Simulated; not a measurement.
# NbPO5 (P4/nmm): the host for defect calculations

Before any defect goes in: NbPO5 (P4/nmm) at rest, and how it screens a charge.

Calculated with an electronic-structure code; plane-wave PAW DFT, PBEsol; relaxation of the host's cell and atoms, in the first sound run; inputs show where later runs differ.

Report form: the programs' logs are mostly left out.

## (1) Starting point

It takes space group P4/nmm (No. 129, tetragonal). Conventional cell: a = 6.513 Å, b = 6.513 Å, c = 4.213 Å, α = 90.00°, β = 90.00°, γ = 90.00°. Nb has 5 O at 1.78 to 2.02 Å nearest. Nearest to P lie 4 O at 1.54 Å. Nearest to O lie 1 P at 1.54 Å and 1 Nb at 2.02 Å. Nearest to O lie 1 Nb at 1.78 Å. Farther neighbours and most contacts between anions are not listed.

## (2) Host cell relaxation

Lattice and positions are set free, within the symmetry that the program keeps.

cell/input.yaml

```yaml
crystal:
  lattice:
    - [6.513189, 0.0, 0.0]
    - [0.0, 6.513189, 0.0]
    - [0.0, 0.0, 4.213442]
  atoms:
    - { symbol: Nb, position: [0.5, 0.0, 0.223491] }
    - { symbol: Nb, position: [0.0, 0.5, 0.776509] }
    - { symbol: P, position: [0.0, 0.0, 0.5] }
    - { symbol: P, position: [0.5, 0.5, 0.5] }
    - { symbol: O, position: [0.0, 0.806536, 0.710233] }
    - { symbol: O, position: [0.0, 0.193464, 0.710233] }
    - { symbol: O, position: [0.0, 0.5, 0.199646] }
    - { symbol: O, position: [0.5, 0.0, 0.800354] }
    - { symbol: O, position: [0.693464, 0.5, 0.710233] }
    - { symbol: O, position: [0.306536, 0.5, 0.710233] }
    - { symbol: O, position: [0.193464, 0.0, 0.289767] }
    - { symbol: O, position: [0.5, 0.306536, 0.289767] }
    - { symbol: O, position: [0.5, 0.693464, 0.289767] }
    - { symbol: O, position: [0.806536, 0.0, 0.289767] }
basis:
  ecutwfc: 420
  xc_grid: 2
hamiltonian:
  xc: pbesol
kpoints:
  mp_grid: { grid: [5, 5, 7] }
scf:
  occupations: { method: fixed }
  max_iter: 100
relax:
  f_tol: 0.005
  max_steps: 60
  cell: {}
output:
  forces: true
  stress: true
checkpoint:
  write: "../cell.run"
  compress: false
  write_wavefunctions: false
  write_every: 100000
```

On the command line:

```sh
$ dft run input.yaml --threads 8 --pin off --max-ram 14131MiB --backend cpu --events-out ev --progress --plain --runs-dir out
```

Elapsed: 26 s, on 8 threads of Arm Neoverse V2, shared host; peak memory 0.88 GiB.

Step by step:

```
step  energy less that of the first step (eV)  largest force component (eV/Å)  pressure (GPa)  volume (Å³)
   1                                   0.0000                          0.9678           -6.67       178.74
   2                                  -0.2154                          0.4540            0.89       168.97
   3                                  -0.2166                          0.0899           -0.21       170.68
   4                                  -0.2188                          0.0902           -0.05       170.40
   5                                  -0.2220                          0.0379            0.14       169.94
   6                                  -0.2221                          0.0105            0.07       169.94
   7                                  -0.2218                          0.0062            0.01       170.02
   8                                  -0.2219                          0.0010            0.00       170.00
   9                                  -0.1927                          0.0015           -0.33       170.00
  10                                  -0.1928                          0.0066           -0.29       169.98
  11                                  -0.1974                          0.0693            0.13       168.97
  12                                  -0.1965                          0.0061            0.01       169.33
  13                                  -0.1963                          0.0020            0.00       169.36
 14*                                  -0.1936                          0.0021           -0.02       169.36
```

Relaxation steps marked * repeat the geometry before them on a plane-wave basis chosen anew for their cell, so energy and pressure can jump there. The log counts 2 steps on a newly chosen plane-wave basis, not all of them marked here; energy and pressure can jump at such steps.

The run keeps the 16 symmetry operations that it works with, so distortions that break them were not tested.

```
conventional cell, symmetrised  before  after  change
                         a (Å)   6.513  6.448  -1.0 %
                         b (Å)   6.513  6.448  -1.0 %
                         c (Å)   4.213  4.073  -3.3 %
              volume (Å³/atom)   12.77  12.10  -5.2 %
```

The atoms that moved most (Å, as changes of fractional coordinates times the final cell):

```
atom      dx      dy      dz  length
  O7   0.000   0.000   0.054   0.054
  O8   0.000   0.000  -0.054   0.054
 O13   0.000   0.010  -0.025   0.027
  O9   0.010   0.000   0.025   0.027
  O6   0.000   0.010   0.025   0.027
 O11   0.010   0.000  -0.025   0.027
 O10  -0.010   0.000   0.025   0.027
  O5   0.000  -0.010   0.025   0.027
```

This step gave:

| Property | Result |
| --- | --- |
| pressure | -0.01517 GPa |

The relaxation ends with a largest force component of 0.0021 eV/Å and a pressure of -0.02 GPa.

## (3) Dielectric tensors of the host

The response to a uniform electric field gives the electronic dielectric tensor.

This step: plane-wave PAW DFPT, PBEsol; dielectric tensors, Born charges and zone-centre modes of the host.

eps/input.yaml

```yaml
crystal:
  lattice:
    - [6.448344443, 0.0, 0.0]
    - [0.0, 6.448344443, 0.0]
    - [0.0, 0.0, 4.0730391254]
  atoms:
    - { symbol: Nb, position: [0.5, 0.0, 0.2214138807] }
    - { symbol: Nb, position: [0.0, 0.5, 0.7785861193] }
    - { symbol: P, position: [0.0, 0.0, 0.5] }
    - { symbol: P, position: [0.5, 0.5, 0.5] }
    - { symbol: O, position: [0.0, 0.8049163147, 0.7163046423] }
    - { symbol: O, position: [0.0, 0.1950836853, 0.7163046423] }
    - { symbol: O, position: [0.0, 0.5, 0.2128988282] }
    - { symbol: O, position: [0.5, 0.0, 0.7871011718] }
    - { symbol: O, position: [0.6950836853, 0.5, 0.7163046423] }
    - { symbol: O, position: [0.3049163147, 0.5, 0.7163046423] }
    - { symbol: O, position: [0.1950836853, 0.0, 0.2836953577] }
    - { symbol: O, position: [0.5, 0.3049163147, 0.2836953577] }
    - { symbol: O, position: [0.5, 0.6950836853, 0.2836953577] }
    - { symbol: O, position: [0.8049163147, 0.0, 0.2836953577] }
basis:
  ecutwfc: 420
hamiltonian:
  xc: pbesol
kpoints:
  mp_grid: { grid: [4, 4, 6] }
scf:
  occupations: { method: fixed }
  max_iter: 100
phonons:
  method: dfpt
  dielectric: true
  rigid_motions: translations
```

The job ended after 2.3 min (8 threads; peak memory 2.6 GiB).

Electronic dielectric tensor:

```
4.22 0.00 0.00
0.00 4.22 0.00
0.00 0.00 4.06
```

Static dielectric tensor:

```
14.19  0.00  0.00
 0.00 14.19  0.00
 0.00  0.00  7.81
```

The principal values of the electronic dielectric tensor are 4.06, 4.22 and 4.22. The principal values of the static dielectric tensor are 7.81, 14.19 and 14.19.

## (4) Defect free supercell on its symmetric sites

This cell, the one that will hold the defects, is built from the relaxed host. It is run at the k-points of the defect runs; forces that show here come from the change of settings, chiefly the coarser sampling.

This step: plane-wave PAW DFT, PBEsol; single point of the defect-free supercell.

System of this step: NbPO5. Symmetry: P4/nmm, No. 129, tetragonal system. The conventional cell has a = 6.448 Å, b = 6.448 Å, c = 4.073 Å, α = 90.00°, β = 90.00°, γ = 90.00°. Nb has 5 O at 1.77 to 1.98 Å nearest. Nearest to P lie 4 O at 1.54 Å. Nearest to O lie 1 P at 1.54 Å and 1 Nb at 1.98 Å. Nearest to O lie 1 Nb at 1.77 Å. Farther neighbours and most contacts between anions are not listed.

pristine.point/input.yaml

```yaml
crystal:
  lattice:
    - [0.0, 6.448344443, 4.0730391254]
    - [6.448344443, 0.0, 4.0730391254]
    - [6.448344443, 6.448344443, 0.0]
  atoms:
    - { symbol: Nb, position: [0.3607069403, 0.8607069403, 0.6392930597] }
    - { symbol: Nb, position: [0.8607069403, 0.3607069403, 0.1392930597] }
    - { symbol: Nb, position: [0.1392930597, 0.6392930597, 0.3607069403] }
    - { symbol: Nb, position: [0.6392930597, 0.1392930597, 0.8607069403] }
    - { symbol: P, position: [0.25, 0.25, 0.75] }
    - { symbol: P, position: [0.75, 0.75, 0.25] }
    - { symbol: P, position: [0.25, 0.25, 0.25] }
    - { symbol: P, position: [0.75, 0.75, 0.75] }
[... 16 atom lines left out ...]
    - { symbol: O, position: [0.2393895215, 0.0443058362, 0.4556941638] }
    - { symbol: O, position: [0.7393895215, 0.5443058362, 0.9556941638] }
    - { symbol: O, position: [0.2393895215, 0.0443058362, 0.7606104785] }
    - { symbol: O, position: [0.7393895215, 0.5443058362, 0.2606104785] }
basis:
  ecutwfc: 420
  xc_grid: 2
hamiltonian:
  xc: pbesol
kpoints:
  mp_grid: { grid: [1, 1, 1] }
scf:
  occupations: { method: fermi_dirac, width: 0.01 }
  max_iter: 80
output:
  forces: true
```

The job ended after 1.2 s (8 threads; peak memory 0.5 GiB).

Force (size) by element, in eV/Å:

```
element  atoms   mean  spread (r.m.s.)  least  largest
     Nb      4  0.728            0.000  0.728    0.728
      P      4  0.000            0.000  0.000    0.000
      O     20  0.203            0.016  0.171    0.211
```

The atoms with the largest values:

```
atom       x, y, z (Å)           force (eV/Å)
 Nb1  9.67, 6.45, 4.97   0.000, 0.000, -0.728
 Nb2  3.22, 6.45, 4.97   0.000, 0.000, -0.728
 Nb3  6.45, 3.22, 3.17    0.000, 0.000, 0.728
 Nb4  6.45, 9.67, 3.17    0.000, 0.000, 0.728
 O28  5.19, 6.45, 5.23    0.042, 0.000, 0.207
 O27  5.19, 6.45, 1.16    0.042, 0.000, 0.207
 O10  6.45, 5.19, 6.99   0.000, 0.042, -0.207
 O11  6.45, 7.71, 2.92  0.000, -0.042, -0.207
```

Forces of up to 0.73 eV/Å remain, so this geometry is not at rest at this level.

## (5) Defect free supercell relaxed from displaced atoms

This step: plane-wave PAW DFT, PBEsol; relaxation of the defect-free supercell from random displacements, a test of the host's stability.

pristine.rattled/input.yaml, as its differences from pristine.point/input.yaml of step 4:

```diff
@@ -46 +46,5 @@
   forces: true
+relax:
+  f_tol: 0.01
+  max_steps: 120
+  random_displacement: { amplitude: 0.08, seed: 4833 }
```

Elapsed: 3.6 s, on 8 threads; peak memory 0.51 GiB; 21 s of CPU time.

Relaxation path:

```
step  energy less that of the first step (eV)  largest force component (eV/Å)
   1                                   0.0000                          4.9220
   2                                  -1.4697                          3.0023
   3                                  -2.2706                          0.1989
   4                                  -2.2867                          0.0207
   5                                  -2.2870                          0.0029
```

The atoms that moved most (Å, from the sites as typed, ahead of the random displacement, the mean shift of all atoms taken out):

```
atom     dx     dy      dz  length
 Nb2  0.000  0.000  -0.040   0.040
 Nb3  0.000  0.000   0.040   0.040
 Nb1  0.000  0.000  -0.040   0.040
 Nb4  0.000  0.000   0.040   0.040
 O13  0.000  0.000   0.028   0.028
 O16  0.000  0.000  -0.028   0.028
 O15  0.000  0.001  -0.028   0.028
 O14  0.000  0.000   0.028   0.028
```

Final coordinates:

```xyz
28
Lattice="0.0000 6.4483 4.0730 6.4483 0.0000 4.0730 6.4483 6.4483 0.0000" Properties=species:S:1:pos:R:3 pbc="T T T"
Nb    9.6503    6.4425    4.9423
Nb    3.2019    6.4423    4.9423
Nb    6.4260    3.2180    3.2181
Nb    6.4262    9.6665    3.2180
P     6.4261    6.4424    2.0439
P     6.4259    6.4421    6.1165
P     3.2021    3.2183    2.0433
P     9.6501    9.6664    6.1170
O     6.4262    5.1797    2.9160
O     6.4258    5.1798    6.9890
O     6.4262    7.7047    2.9166
O     6.4257    7.7048    6.9886
O     6.4259    3.2178    4.9749
O     6.4266    9.6667    4.9748
O     9.6505    6.4429    3.1855
O     3.2017    6.4422    3.1855
O     4.4644    3.2184    2.9159
O    10.9128    9.6662    6.9891
O     1.9395    3.2184    2.9154
O     8.3878    9.6661    6.9895
O     7.6886    6.4427    1.1716
O     7.6886    6.4420    5.2444
O     3.2023    1.9557    1.1711
O     9.6500    8.4042    5.2444
O     3.2023    4.4807    1.1709
O     9.6499   10.9291    5.2450
O     5.1636    6.4427    1.1717
O     5.1636    6.4419    5.2440
```

The relaxation ends 82 meV an atom lower than the displaced start, with a largest force component of 0.0029 eV/Å.

## (6) Results

| Quantity | Value |
| --- | --- |
| primitive cell vectors, lengths | 6.448, 6.448, 4.073 Å |
| electronic dielectric constant | (4.22, 4.22, 4.06) along x, y and z |
| static dielectric constant | (14.19, 14.19, 7.81) along x, y and z |
| gap on the k-mesh of the response run (PBEsol) | 3.28 eV |
| symmetric supercell less the displaced and relaxed one | 0.062 eV |

**Reading.** Step 5: The energy fell by 2.287 eV from the randomly displaced start; against the sites as typed, Nb2 ends farthest off, by 0.04 Å, once the mean shift is taken out. The displaced cell ends lower than the symmetric single point but keeps its space group (within 0.06 Å): the coarse k-points move the atoms along free coordinates. At these k-points the unrelaxed cell is no safe reference for defect energies. The k-mesh can miss the band edges, so this gap is an upper bound at this level. All at zero temperature.

[Logs are printed without paths, hosts, clocks, repeated set-up lines and the standing remarks that a program may print on its own settings, such as how far it seeks lower states.]

[Hosts, paths, dates, database ids (printed as entryN), source tags and the programs' standing remarks are cut or masked in the printed files.]

[Runs of the host that timed out are not shown.]

[For some hosts the program warned that the k-mesh of the response run may be too coarse for force constants and the static dielectric constant; such warnings are not always shown.]
